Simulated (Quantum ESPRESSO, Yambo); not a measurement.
# TePb (Fm-3m): G0W0 on several meshes in Yambo, part 2 of 2

Aim: the GW shift of TePb (Fm-3m) against the k mesh.

Quantum ESPRESSO 7.5 and Yambo 5.3.0; PBE and many-body steps on it, plane waves. Known limits of the many-body steps: not at the basis limit; model gap, bands may invert with spin-orbit coupling; no spin-orbit coupling; coarse k mesh.

So far. Step 4 (4×4×4): The gap on the mesh goes from 0.74 eV to 0.91 eV, a correction of +0.18 eV. Step 5 (Empty states on the mesh, 2×2×2 mesh, 199 bands): On this mesh the gap is 0.738 eV.

## (6) Conversion and set-up

This step: Yambo 5.3.0; conversion and set-up on PBE, plane waves, norm-conserving pseudopotentials.

Command:

```sh
$ (cd o/x.save; p2y > p2y.log; mv SAVE ../..); yambo > setup.log
```

Output:

```text
 Yambo, version 5.3.0

 [02] CORE Variables Setup
 =========================

  [02.01] Unit cells
  ==================

  Cell kind             :  FCC
  Atoms in the cell     :  Te  Pb
  number of Te atoms    :  1
  number of Pb atoms    :  1

  List of atomic masses
  Mass of Te    :  127.6000
  Mass of Pb    :  207.2000

  List of atomic coordinates    : [cc]
  Te1       :  6.105705  6.105705  6.105705  order 1
  Pb1       :  0.000000  0.000000  0.000000  order 2

  Alat factors          :  6.105705  6.105705  6.105705 [a.u.]
  Direct lattice volume :  455.2369 [a.u.]
[...]
0.000000  0.000000  0.000000  0.000000  0.000000  0.000000  0.000000  0.000000

 [03] Transferred momenta grid and indexing
 ==========================================

 IBZ Q-points                                      :  3
 BZ  Q-points                                      :   8

 K/Q-points units:
 rlu = crystal or reduced units; cc = cartesian coordinates; iku = interal k-units

 Q [1]          [rlu]:  0.000000  0.000000  0.000000
 Q [2]          [rlu]: -0.25308E-17 -0.25308E-17 -0.50000
 Q [3]          [rlu]: -0.14476E-16 -0.50000     -0.50000

  [03.01] X indexes
  =================

   [03.01.01] Sigma indexes
   ========================

 [06] Game Over & Game summary
```

## (7) 2×2×2

This step: G0W0 on PBE, plane waves, norm-conserving pseudopotentials.

File gw11.in:

```
HF_and_locXC
gw0
dyson
ppa
em1d
rim_cut
RandQpts= 1000000
RandGvec= 1 RL
EXXRLvcs= 88 Ry
VXCRLvcs= 352 Ry
Chimod= "HARTREE"
% BndsRnXp
 1 | 199 |
%
NGsBlkXp= 15.5 Ry
% LongDrXp
 1 | 1 | 1 |
%
% GbndRnge
 1 | 199 |
%
DysSolver= "n"
ExtendOut
PPAPntXp= 27.21138 eV
% QPkrange
 2 | 2 | 22 | 25 |
 1 | 1 | 22 | 25 |
%
```

Command:

```sh
$ OMP_NUM_THREADS=1 mpirun -n 8 yambo -F gw11.in -J gw11 -C gw11 > gw11.log
```

Output:

```text
 Yambo, version 5.3.0

 [02] CORE Variables Setup
 =========================

  [... cell, symmetries and grids as in the set-up ...]

  [02.05] Energies & Occupations
  ==============================

  [X] === General ===
  [X] Electronic Temperature                        :  0.000000  0.000000 [eV K]
  [X] Bosonic    Temperature                        :  0.000000  0.000000 [eV K]
  [X] Finite Temperature mode                       : no
  [X] El. density                                   :  0.68189E+24 [cm-3]
  [X] Fermi Level                                   :  10.58492 [eV]

  [X] === Gaps and Widths ===
  [X] Conduction Band Min                           :  0.737769 [eV]
  [X] Valence Band Max                              :  0.000000 [eV]
  [X] Filled Bands                                  :  23
  [X] Empty Bands                                   :   24  199
  [X] Direct Gap                                    :  0.737769 [eV]
  [X] Direct Gap localized at k                     :  2
  [X] Indirect Gap                                  :  0.737769 [eV]
  [X] Indirect Gap between kpts                     :  2  2
  [X] Last valence band width                       :  2.797112 [eV]
  [X] 1st conduction band width                     :  3.341498 [eV]

 [03] Transferred momenta grid and indexing
 ==========================================

 IBZ Q-points                                      :  3
 BZ  Q-points                                      :   8

 K/Q-points units:
 rlu = crystal or reduced units; cc = cartesian coordinates; iku = interal k-units

 Q [1]          [rlu]:  0.000000  0.000000  0.000000
 Q [2]          [rlu]: -0.25308E-17 -0.25308E-17 -0.50000
 Q [3]          [rlu]: -0.14476E-16 -0.50000     -0.50000

 [04] Coloumb potential Random Integration (RIM)
[...]
QP @ state[ 1 ] b range:  22  25

 [xc] Functional : Perdew, Burke & Ernzerhof(X)+Perdew, Burke & Ernzerhof(C)
 [xc] LIBXC used to calculate xc functional
  PP Number of Atomic Species                      :  2
  NLCC RL compoments                               :   50701
  PP Number of Atomic Species                      :  2
  NLCC RL compoments                               :   50701

 [xc] E_xc :  -36.41737 [Ha]
      E_xc :  -72.83474 [Ry]

  Local XC kind (lXC) : Perdew, Burke & Ernzerhof(X)+Perdew, Burke & Ernzerhof(C)
  Non-Local XC kind (nlXC) : Hartree-Fock

  Corrections @ K [1] :  [eV]
 <22|nlXC|22> = -14.61204  0.53965E-17 <22|lXC|22> = -12.40771  0.000000
 <23|nlXC|23> = -14.61204  0.91677E-18 <23|lXC|23> = -12.40771  0.000000
 <24|nlXC|24> = -6.725652 -0.23562E-17 <24|lXC|24> = -11.47907  0.18882E-15
[...]
Corrections @ K [2] :  [eV]
[...]
<24|nlXC|24> = -6.158349 -0.21581E-17 <24|lXC|24> = -10.15298  0.30683E-15
 <25|nlXC|25> = -6.532595  0.47285E-17 <25|lXC|25> = -10.48487  0.94408E-16

 [08] Dyson equation: Newton solver
 ==================================

  [08.01] G0W0 (W PPA)
  ====================

  [  GW  ] Bands range     :    1  199
  [GW/PPA] G damping       :  0.100000 [eV]

  QP @ state[ 1 ] K range:  1  2
  QP @ state[ 1 ] b range:  22  25

   Sc/G bands                                       :    1  199
   Sc/G damping                                     :  0.100000 ev
   Sc bands terminator                              : no
   Sx RL components                                 :   6423

   QP @ state[ 1 ] K range                          :  1  2
   QP @ state[ 1 ] b range                          :  22  25
   GF energies kind                                 : Perdew, Burke & Ernzerhof(X)+Perdew, Burke & Ernzerhof(C)
   GF WF`s kind                                     : Perdew, Burke & Ernzerhof(X)+Perdew, Burke & Ernzerhof(C)
   Xs energies kind                                 : Perdew, Burke & Ernzerhof(X)+Perdew, Burke & Ernzerhof(C)
   Xs WF`s kind                                     : Perdew, Burke & Ernzerhof(X)+Perdew, Burke & Ernzerhof(C)

 [11] Game Over & Game summary
```

This step gave:

```
G0W0 gap on the points computed              : 1.076 eV
starting gap on the mesh                     : 0.7378 eV
k of the valence top                         : 0, 0, -0.5
k of the conduction bottom                   : 0, 0, -0.5
least direct G0W0 gap on the computed points : 1.076 eV
Z at the valence top                         : 0.8181
Z at the conduction bottom                   : 0.8270
```

Against G0W0 in Yambo (4×4×4 mesh, 199 bands, screening to 210.9 eV, Godby-Needs plasmon pole), the gap moves by +0.163 eV.

## (8) The runs together

```tsv
run	mesh	bands	screening cutoff (eV)	DFT gap (eV)	gap on the mesh (eV)	direct (eV)
4×4×4	4×4×4	199	210.9	0.738	0.913	0.913
2×2×2	2×2×2	199	210.9	0.738	1.076	1.076
```

## (9) Summary of results

```json
{
 "4×4×4": "0.913 eV",
 "2×2×2": "1.076 eV",
 "known limits": "not at the basis limit; model gap, bands may invert with spin-orbit coupling; no spin-orbit coupling; coarse k mesh"
}
```

In words: 2×2×2: +0.163 eV against 4×4×4. Bands and cutoff are finite, so the gap is not at the basis limit. The miss can reach some tenths of an eV and take either sign; the mesh is an error of its own. In the G0W0 runs levels were corrected at 2 k points alone, so a gap called «on the mesh» is the least over those, and an edge elsewhere would be missed. The 4×4×4 mesh is coarse for this cell, which bears on the long-range parts of exchange and screening. Where an edge is built on 6p states of lead, bismuth or thallium, scalar-relativistic gaps usually stand too wide, by a few tenths to over one eV. With atoms this heavy and so narrow a gap, spin-orbit coupling can invert the bands. These scalar-relativistic gaps are then model values, not to be set against experiment, and a spin-orbit change taken from DFT can't simply be added.

[Paths, hosts, dates, memory and timing lines, banners, echoed tables and standing remarks are left out of the program output.]

[Logs are printed without paths, hosts, clocks, repeated set-up lines and the standing remarks that a program may print on its own settings, such as how far it seeks lower states.]

[Runs of the session that timed out or met a known fault of the program may be left out.]

[Hosts, paths, dates, database ids (printed as entryN), source tags and the programs' standing remarks are cut or masked in the printed files.]
